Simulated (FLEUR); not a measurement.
## Magnetic state of NiAgO2 from several starts

Wanted: the moments of NiAgO2 and the energy of each order that was tried.

Calculated with FLEUR MaX-R8.1; PBE with U = 6 eV on Ni d; all-electron FLAPW, Dirac cores, scalar-relativistic bands.

Report form: the programs' logs are mostly left out.

**1. The structure**

Symmetry: P6_3/mmc, No. 194, hexagonal system. Conventional cell: a = 2.999 Å, b = 2.999 Å, c = 12.315 Å, α = 90.00°, β = 90.00°, γ = 120.00°. Nearest to Ni lie 6 O at 2.00 Å. Nearest to Ag lie 2 O at 2.07 Å. O has 3 Ni at 2.00 Å and 1 Ag at 2.07 Å nearest. Farther neighbours and most contacts between anions are not listed.

Structure file:

```cif
data_structure
_symmetry_space_group_name_H-M 'P6_3/mmc'
_symmetry_Int_Tables_number 194
_cell_length_a 2.9992
_cell_length_b 2.9992
_cell_length_c 12.3151
_cell_angle_alpha 90.000
_cell_angle_beta 90.000
_cell_angle_gamma 120.000
_cell_volume 95.93
loop_
_atom_site_label
_atom_site_type_symbol
_atom_site_symmetry_multiplicity
_atom_site_Wyckoff_symbol
_atom_site_fract_x
_atom_site_fract_y
_atom_site_fract_z
_atom_site_occupancy
Ni1 Ni 2 a 0.00000 0.00000 0.50000 1
Ag1 Ag 2 c 0.66667 0.33333 0.75000 1
O1 O 4 f 0.33333 0.66667 0.41806 1
```

The cell comes from a database of computed structures and need not be the stable phase.

**2. Start 1: ferro ++**

The parallel start is the test of whether parallel moments hold. A Hubbard U acts on the open shell, since semilocal functionals spread its electrons too much.

inpgen writes inp.xml from crystal.txt; cutoffs, mixing, functional, smearing and local orbitals are then set in the file. The k list default-1 (kpts.xml, not shown) is a Γ-centred 10×10×2 mesh; where the ranks do not divide the number of points, some are split in two of half the weight.

Input file inp.xml:

```
<?xml version="1.0" encoding="UTF-8" standalone="no"?>
<fleurInput fleurInputVersion="0.39">
   <comment>
      NiAgO2
   </comment>
   <calculationSetup>
      <cutoffs Kmax="4.4" Gmax="13.2" GmaxXC="13.2" numbands="0"/>
      <scfLoop itmax="120" minDistance="0.0001" maxIterBroyd="15" imix="Anderson" alpha="0.05" precondParam="0.0" spinf="2.0" sdNocoIR="T"/>
      <coreElectrons ctail="T" frcor="F" kcrel="0" coretail_lmax="0"/>
      <xcFunctional name="pbe" relativisticCorrections="F"/>
      <magnetism jspins="2"/>
      <soc l_soc="F" theta="0.0" phi="0.0" spav="F"/>
      <expertModes spex="0" secvar="F"/>
      <geometryOptimization l_f="F" forcealpha="1.0" forcemix="BFGS" epsdisp="0.00001" epsforce="0.00001"/>
      <ldaU l_linMix="F" mixParam="0.05" spinf="1.0"/>
   </calculationSetup>
   <cell>
      <bzIntegration valenceElectrons="94.0" mode="hist" fermiSmearingEnergy="0.00183747">
         <kPointListSelection listName="default-1"/>
         <xi:include xmlns:xi="http://www.w3.org/2001/XInclude" href="kpts.xml"> </xi:include>
      </bzIntegration>
      <xi:include xmlns:xi="http://www.w3.org/2001/XInclude" href="sym.xml"> </xi:include>
      <bulkLattice scale="1.0">
         <bravaisMatrix>
            <row-1>    5.6675966244299536    -0.0000000000377945     0.0000000000000000</row-1>
            <row-2>   -2.8337983121771821     4.9082826551853973     0.0000000000000000</row-2>
            <row-3>    0.0000000000000000     0.0000000000000000    23.2722172196668247</row-3>
         </bravaisMatrix>
      </bulkLattice>
   </cell>
   <atomSpecies>
      <species name="Nickel (Ni2.001" element="Ni" atomicNumber="28">
         <mtSphere radius="2.36" gridPoints="781" logIncrement="0.016"/>
         <atomicCutoffs lmax="8" lnonsphr="6"/>
         <electronConfig flipSpins="F">
            <coreConfig>(1s1/2) (2s1/2) (2p1/2) (2p3/2)</coreConfig>
            <valenceConfig>(3s1/2) (3p1/2) (3p3/2) (4s1/2) (3d3/2) (3d5/2)</valenceConfig>
            <stateOccupation state="(3d3/2)" spinUp="2.0" spinDown="1.2"/>
            <stateOccupation state="(3d5/2)" spinUp="3.0" spinDown="1.8"/>
         </electronConfig>
         <energyParameters s="4" p="4" d="3" f="4"/>
         <ldaU l="2" U="6.0" J="0.0" l_amf="F"/>
         <lo type="SCLO" l="0" n="3" eDeriv="0"/>
         <lo type="SCLO" l="1" n="3" eDeriv="0"/>
      </species>
      <species name="Silver (Ag)" element="Ag" atomicNumber="47">
         <mtSphere radius="2.48" gridPoints="819" logIncrement="0.016"/>
         <atomicCutoffs lmax="10" lnonsphr="8"/>
         <electronConfig flipSpins="F">
            <coreConfig>(1s1/2) (2s1/2) (2p1/2) (2p3/2) (3s1/2) (3p1/2) (3p3/2) (4s1/2) (3d3/2) (3d5/2)</coreConfig>
            <valenceConfig>(4p1/2) (4p3/2) (5s1/2) (4d3/2) (4d5/2)</valenceConfig>
            <stateOccupation state="(5s1/2)" spinUp="0.500000" spinDown="0.500000"/>
         </electronConfig>
         <energyParameters s="5" p="5" d="4" f="4"/>
         <lo type="SCLO" l="1" n="4" eDeriv="0"/>
      </species>
      <species name="Oxygen (O)" element="O" atomicNumber="8">
         <mtSphere radius="1.33" gridPoints="441" logIncrement="0.024"/>
         <atomicCutoffs lmax="6" lnonsphr="4"/>
         <electronConfig flipSpins="F">
            <coreConfig>(1s1/2)</coreConfig>
            <valenceConfig>(2s1/2) (2p1/2) (2p3/2)</valenceConfig>
            <stateOccupation state="(2p1/2)" spinUp="0.666667" spinDown="0.666667"/>
            <stateOccupation state="(2p3/2)" spinUp="1.333333" spinDown="1.333333"/>
         </electronConfig>
         <energyParameters s="2" p="2" d="3" f="4"/>
      </species>
   </atomSpecies>
   <atomGroups>
      <atomGroup species="Nickel (Ni2.001">
         <relPos label="                   1">.0000000000 .0000000000 1.000/2.000</relPos>
         <relPos label="                   2">.0000000000 .0000000000 .0000000000</relPos>
         <force calculate="T" relaxXYZ="TTT"/>
      </atomGroup>
      <atomGroup species="Silver (Ag)">
         <relPos label="                   3">-1.000/3.000 1.000/3.000 -1.000/4.000</relPos>
         <relPos label="                   4">1.000/3.000 -1.000/3.000 1.000/4.000</relPos>
         <force calculate="T" relaxXYZ="TTT"/>
      </atomGroup>
      <atomGroup species="Oxygen (O)">
         <relPos label="                   5">1.000/3.000 -1.000/3.000 .4180620000</relPos>
         <relPos label="                   6">-1.000/3.000 1.000/3.000 -.0819380000</relPos>
         <relPos label="                   7">-1.000/3.000 1.000/3.000 -.4180620000</relPos>
         <relPos label="                   8">1.000/3.000 -1.000/3.000 .0819380000</relPos>
         <force calculate="T" relaxXYZ="TTT"/>
      </atomGroup>
   </atomGroups>
   <output dos="F" band="F" slice="F">
      <bandDOS minEnergy="-.5*Htr" maxEnergy="0.5*Htr" sigma="0.015" storeEVData="T"/>
      <plotting iplot="0" polar="F">
         <plot TwoD="T" vec1="  1.0  0.0  0.0" vec2="  0.0  1.0  0.0" vec3="  0.0  0.0  1.0" zero="  0.0  0.0  0.0" file="plot"/>
      </plotting>
      <moessbauerParams electricFieldGradient="F" isomerShift="F" coreHyperfine="F" valenceHyperfine="F"/>
   </output>
</fleurInput>
```

Input file crystal.txt:

```
NiAgO2
&input film=F cartesian=F /
2.99916297428  -0.00000000002  0.00000000000
-1.49958148712  2.59735132583  0.00000000000
0.00000000000  0.00000000000  12.31512700000
1.8897261246
1.0 1.0 1.0

8
28 0.00000000000  0.00000000000  0.50000000000 : 2.001
28 0.00000000000  0.00000000000  0.00000000000 : 2.001
47 0.66666666667  0.33333333333  0.75000000000
47 0.33333333333  0.66666666667  0.25000000000
8 0.33333333333  0.66666666667  0.41806200000
8 0.66666666667  0.33333333333  0.91806200000
8 0.66666666667  0.33333333333  0.58193800000
8 0.33333333333  0.66666666667  0.08193800000

&kpt div1=10 div2=10 div3=2 gamma=T /
```

Started as:

```
$ OMP_NUM_THREADS=1 inpgen -f crystal.txt > inpgen.log  # inp.xml is then edited as shown
$ OMP_NUM_THREADS=1 mpirun -n 4 fleur_MPI > fleur.log
```

It took 4 min on 4 MPI ranks of Intel Xeon Platinum 8259CL at 2.50GHz (Skylake/Cascade Lake), shared host; peak memory 0.47 GiB.

Spin moment in the muffin-tin sphere by atom:

| atom | spin moment in the muffin-tin sphere (μB) |
| --- | --- |
| Ni1 | 1.46 |
| Ni2 | 1.46 |
| Ag3 | -0.12 |
| Ag4 | -0.12 |
| O5 | -0.13 |
| O6 | -0.13 |
| O7 | -0.13 |
| O8 | -0.13 |

Read from the output:

```
free energy                                                       : -380331.9023 eV
program's band gap on this mesh (in a metal only a level spacing) : 0.003408 eV
magnetization                                                     : 2.000 μB
final state                                                       : ferromagnetic, with opposed induced moments
```

After 33 cycles the largest moment stands at 1.46 μB.

**3. Order 2, typed as antiferro +-**

Reversing part of the moments tests the sign of the couplings between them.

inp.xml, as its differences from that of step 2:

```diff
@@ -45,2 +45,16 @@
       </species>
+      <species name="Nickel (Ni-2.001" element="Ni" atomicNumber="28">
+         <mtSphere radius="2.36" gridPoints="781" logIncrement="0.016"/>
+         <atomicCutoffs lmax="8" lnonsphr="6"/>
+         <electronConfig flipSpins="F">
+            <coreConfig>(1s1/2) (2s1/2) (2p1/2) (2p3/2)</coreConfig>
+            <valenceConfig>(3s1/2) (3p1/2) (3p3/2) (4s1/2) (3d3/2) (3d5/2)</valenceConfig>
+            <stateOccupation state="(3d3/2)" spinUp="1.2" spinDown="2.0"/>
+            <stateOccupation state="(3d5/2)" spinUp="1.8" spinDown="3.0"/>
+         </electronConfig>
+         <energyParameters s="4" p="4" d="3" f="4"/>
+         <ldaU l="2" U="6.0" J="0.0" l_amf="F"/>
+         <lo type="SCLO" l="0" n="3" eDeriv="0"/>
+         <lo type="SCLO" l="1" n="3" eDeriv="0"/>
+      </species>
       <species name="Silver (Ag)" element="Ag" atomicNumber="47">
@@ -71,2 +85,5 @@
          <relPos label="                   1">.0000000000 .0000000000 1.000/2.000</relPos>
+         <force calculate="T" relaxXYZ="TTT"/>
+      </atomGroup>
+      <atomGroup species="Nickel (Ni-2.001">
          <relPos label="                   2">.0000000000 .0000000000 .0000000000</relPos>
@@ -81,4 +98,7 @@
          <relPos label="                   5">1.000/3.000 -1.000/3.000 .4180620000</relPos>
+         <relPos label="                   7">-1.000/3.000 1.000/3.000 -.4180620000</relPos>
+         <force calculate="T" relaxXYZ="TTT"/>
+      </atomGroup>
+      <atomGroup species="Oxygen (O)">
          <relPos label="                   6">-1.000/3.000 1.000/3.000 -.0819380000</relPos>
-         <relPos label="                   7">-1.000/3.000 1.000/3.000 -.4180620000</relPos>
          <relPos label="                   8">1.000/3.000 -1.000/3.000 .0819380000</relPos>
```

crystal.txt, as its differences from that of step 2:

```diff
@@ -10,3 +10,3 @@
 28 0.00000000000  0.00000000000  0.50000000000 : 2.001
-28 0.00000000000  0.00000000000  0.00000000000 : 2.001
+28 0.00000000000  0.00000000000  0.00000000000 : -2.001
 47 0.66666666667  0.33333333333  0.75000000000
```

The job ended after 5.4 min (4 MPI ranks; peak memory 0.57 GiB; 21 min of CPU time).

Spin moment in the muffin-tin sphere by atom:

| atom | spin moment in the muffin-tin sphere (μB) |
| --- | --- |
| Ni1 | 1.46 |
| Ni2 | -1.46 |
| Ag3 | 0.00 |
| Ag4 | 0.00 |
| O5 | -0.13 |
| O6 | 0.13 |
| O7 | -0.13 |
| O8 | 0.13 |

Read from the output:

* free energy: -380331.8637 eV
* program's band gap on this mesh (in a metal only a level spacing): 0.009581 eV
* magnetization: 0 μB
* final state: antiferromagnetic

It lies 19.3 meV a seeded atom over the first start, and its largest moment is 1.46 μB against 1.46 μB.

**4. Start 3: no spin polarisation**

A spinless run shows what the cell costs with no moments; under a U that can hold a penalty on part-filled orbitals beside the lost exchange.

inp.xml, as its differences from that of step 3:

```diff
@@ -10,3 +10,3 @@
       <xcFunctional name="pbe" relativisticCorrections="F"/>
-      <magnetism jspins="2"/>
+      <magnetism jspins="1"/>
       <soc l_soc="F" theta="0.0" phi="0.0" spav="F"/>
@@ -31,3 +31,3 @@
    <atomSpecies>
-      <species name="Nickel (Ni2.001" element="Ni" atomicNumber="28">
+      <species name="Nickel (Ni)" element="Ni" atomicNumber="28">
          <mtSphere radius="2.36" gridPoints="781" logIncrement="0.016"/>
@@ -37,18 +37,4 @@
             <valenceConfig>(3s1/2) (3p1/2) (3p3/2) (4s1/2) (3d3/2) (3d5/2)</valenceConfig>
-            <stateOccupation state="(3d3/2)" spinUp="2.0" spinDown="1.2"/>
-            <stateOccupation state="(3d5/2)" spinUp="3.0" spinDown="1.8"/>
-         </electronConfig>
-         <energyParameters s="4" p="4" d="3" f="4"/>
-         <ldaU l="2" U="6.0" J="0.0" l_amf="F"/>
-         <lo type="SCLO" l="0" n="3" eDeriv="0"/>
-         <lo type="SCLO" l="1" n="3" eDeriv="0"/>
-      </species>
-      <species name="Nickel (Ni-2.001" element="Ni" atomicNumber="28">
-         <mtSphere radius="2.36" gridPoints="781" logIncrement="0.016"/>
-         <atomicCutoffs lmax="8" lnonsphr="6"/>
-         <electronConfig flipSpins="F">
-            <coreConfig>(1s1/2) (2s1/2) (2p1/2) (2p3/2)</coreConfig>
-            <valenceConfig>(3s1/2) (3p1/2) (3p3/2) (4s1/2) (3d3/2) (3d5/2)</valenceConfig>
-            <stateOccupation state="(3d3/2)" spinUp="1.2" spinDown="2.0"/>
-            <stateOccupation state="(3d5/2)" spinUp="1.8" spinDown="3.0"/>
+            <stateOccupation state="(3d3/2)" spinUp="1.600000" spinDown="1.600000"/>
+            <stateOccupation state="(3d5/2)" spinUp="2.400000" spinDown="2.400000"/>
          </electronConfig>
@@ -83,7 +69,4 @@
    <atomGroups>
-      <atomGroup species="Nickel (Ni2.001">
+      <atomGroup species="Nickel (Ni)">
          <relPos label="                   1">.0000000000 .0000000000 1.000/2.000</relPos>
-         <force calculate="T" relaxXYZ="TTT"/>
-      </atomGroup>
-      <atomGroup species="Nickel (Ni-2.001">
          <relPos label="                   2">.0000000000 .0000000000 .0000000000</relPos>
@@ -98,7 +81,4 @@
          <relPos label="                   5">1.000/3.000 -1.000/3.000 .4180620000</relPos>
+         <relPos label="                   6">-1.000/3.000 1.000/3.000 -.0819380000</relPos>
          <relPos label="                   7">-1.000/3.000 1.000/3.000 -.4180620000</relPos>
-         <force calculate="T" relaxXYZ="TTT"/>
-      </atomGroup>
-      <atomGroup species="Oxygen (O)">
-         <relPos label="                   6">-1.000/3.000 1.000/3.000 -.0819380000</relPos>
          <relPos label="                   8">1.000/3.000 -1.000/3.000 .0819380000</relPos>
```

crystal.txt, as its differences from that of step 3:

```diff
@@ -9,4 +9,4 @@
 8
-28 0.00000000000  0.00000000000  0.50000000000 : 2.001
-28 0.00000000000  0.00000000000  0.00000000000 : -2.001
+28 0.00000000000  0.00000000000  0.50000000000
+28 0.00000000000  0.00000000000  0.00000000000
 47 0.66666666667  0.33333333333  0.75000000000
```

Wall time 91 s (4 MPI ranks); peak memory 0.4 GiB.

Read from the output:

```
free energy                                                       : -380329.7784 eV
program's band gap on this mesh (in a metal only a level spacing) : 0 eV
final state                                                       : non-magnetic (no spin polarisation)
```

It lies 1062 meV a seeded atom over the first start.

**5. Ranking**

Free energies are divided by the number of seeded atoms.

Orders:

| start | final state | typed order kept | energy over the lowest (meV a seeded atom) | largest sphere moment (μB) | net moment (μB a primitive cell) | mesh matched | CPU time (s) |
| --- | --- | --- | --- | --- | --- | --- | --- |
| ferro ++ | ferromagnetic, with opposed induced moments | yes | 0 | 1.458 | 2 | yes | 966.4 |
| antiferro +- | antiferromagnetic | yes | 19.27 | 1.46 | 0 | yes | 1284 |
| no spin polarisation | non-magnetic | - | 1062 | 0 | 0 | yes | 363.9 |

**6. Outcome**

| Property | Result |
| --- | --- |
| lowest state found | ferromagnetic (typed ferro ++) |
| largest site spin moment | 1.46 μB |
| next finished state | antiferromagnetic, 19.3 meV a seeded atom higher |
| spinless run over the lowest (under a U no clean measure of the moments) | 1062 meV a seeded atom |

In words: The lowest state found is ferromagnetic, reached from the start ferro ++, with moments up to 1.46 μB. The next finished state costs 19 meV a seeded atom. Under a U a spinless run can be left with part-filled orbitals, which the U penalises, or fall into a low-spin state, so its energy is no clean measure of what the moments gain. This is the lowest of 3 finished starts, no proof of the ground state.

[Logs and program files are shortened in this print: banners, set-up blocks, solver, clock and traceback lines can be left out without a mark of their own.]

[Logs are printed without paths, hosts, clocks, repeated set-up lines and the standing remarks that a program may print on its own settings, such as how far it seeks lower states.]

[Hosts, paths, dates, database ids (printed as entryN), source tags and the programs' standing remarks are cut or masked in the printed files.]

[Where a cell is said to come from a database of computed structures, the database is the Materials Project.]
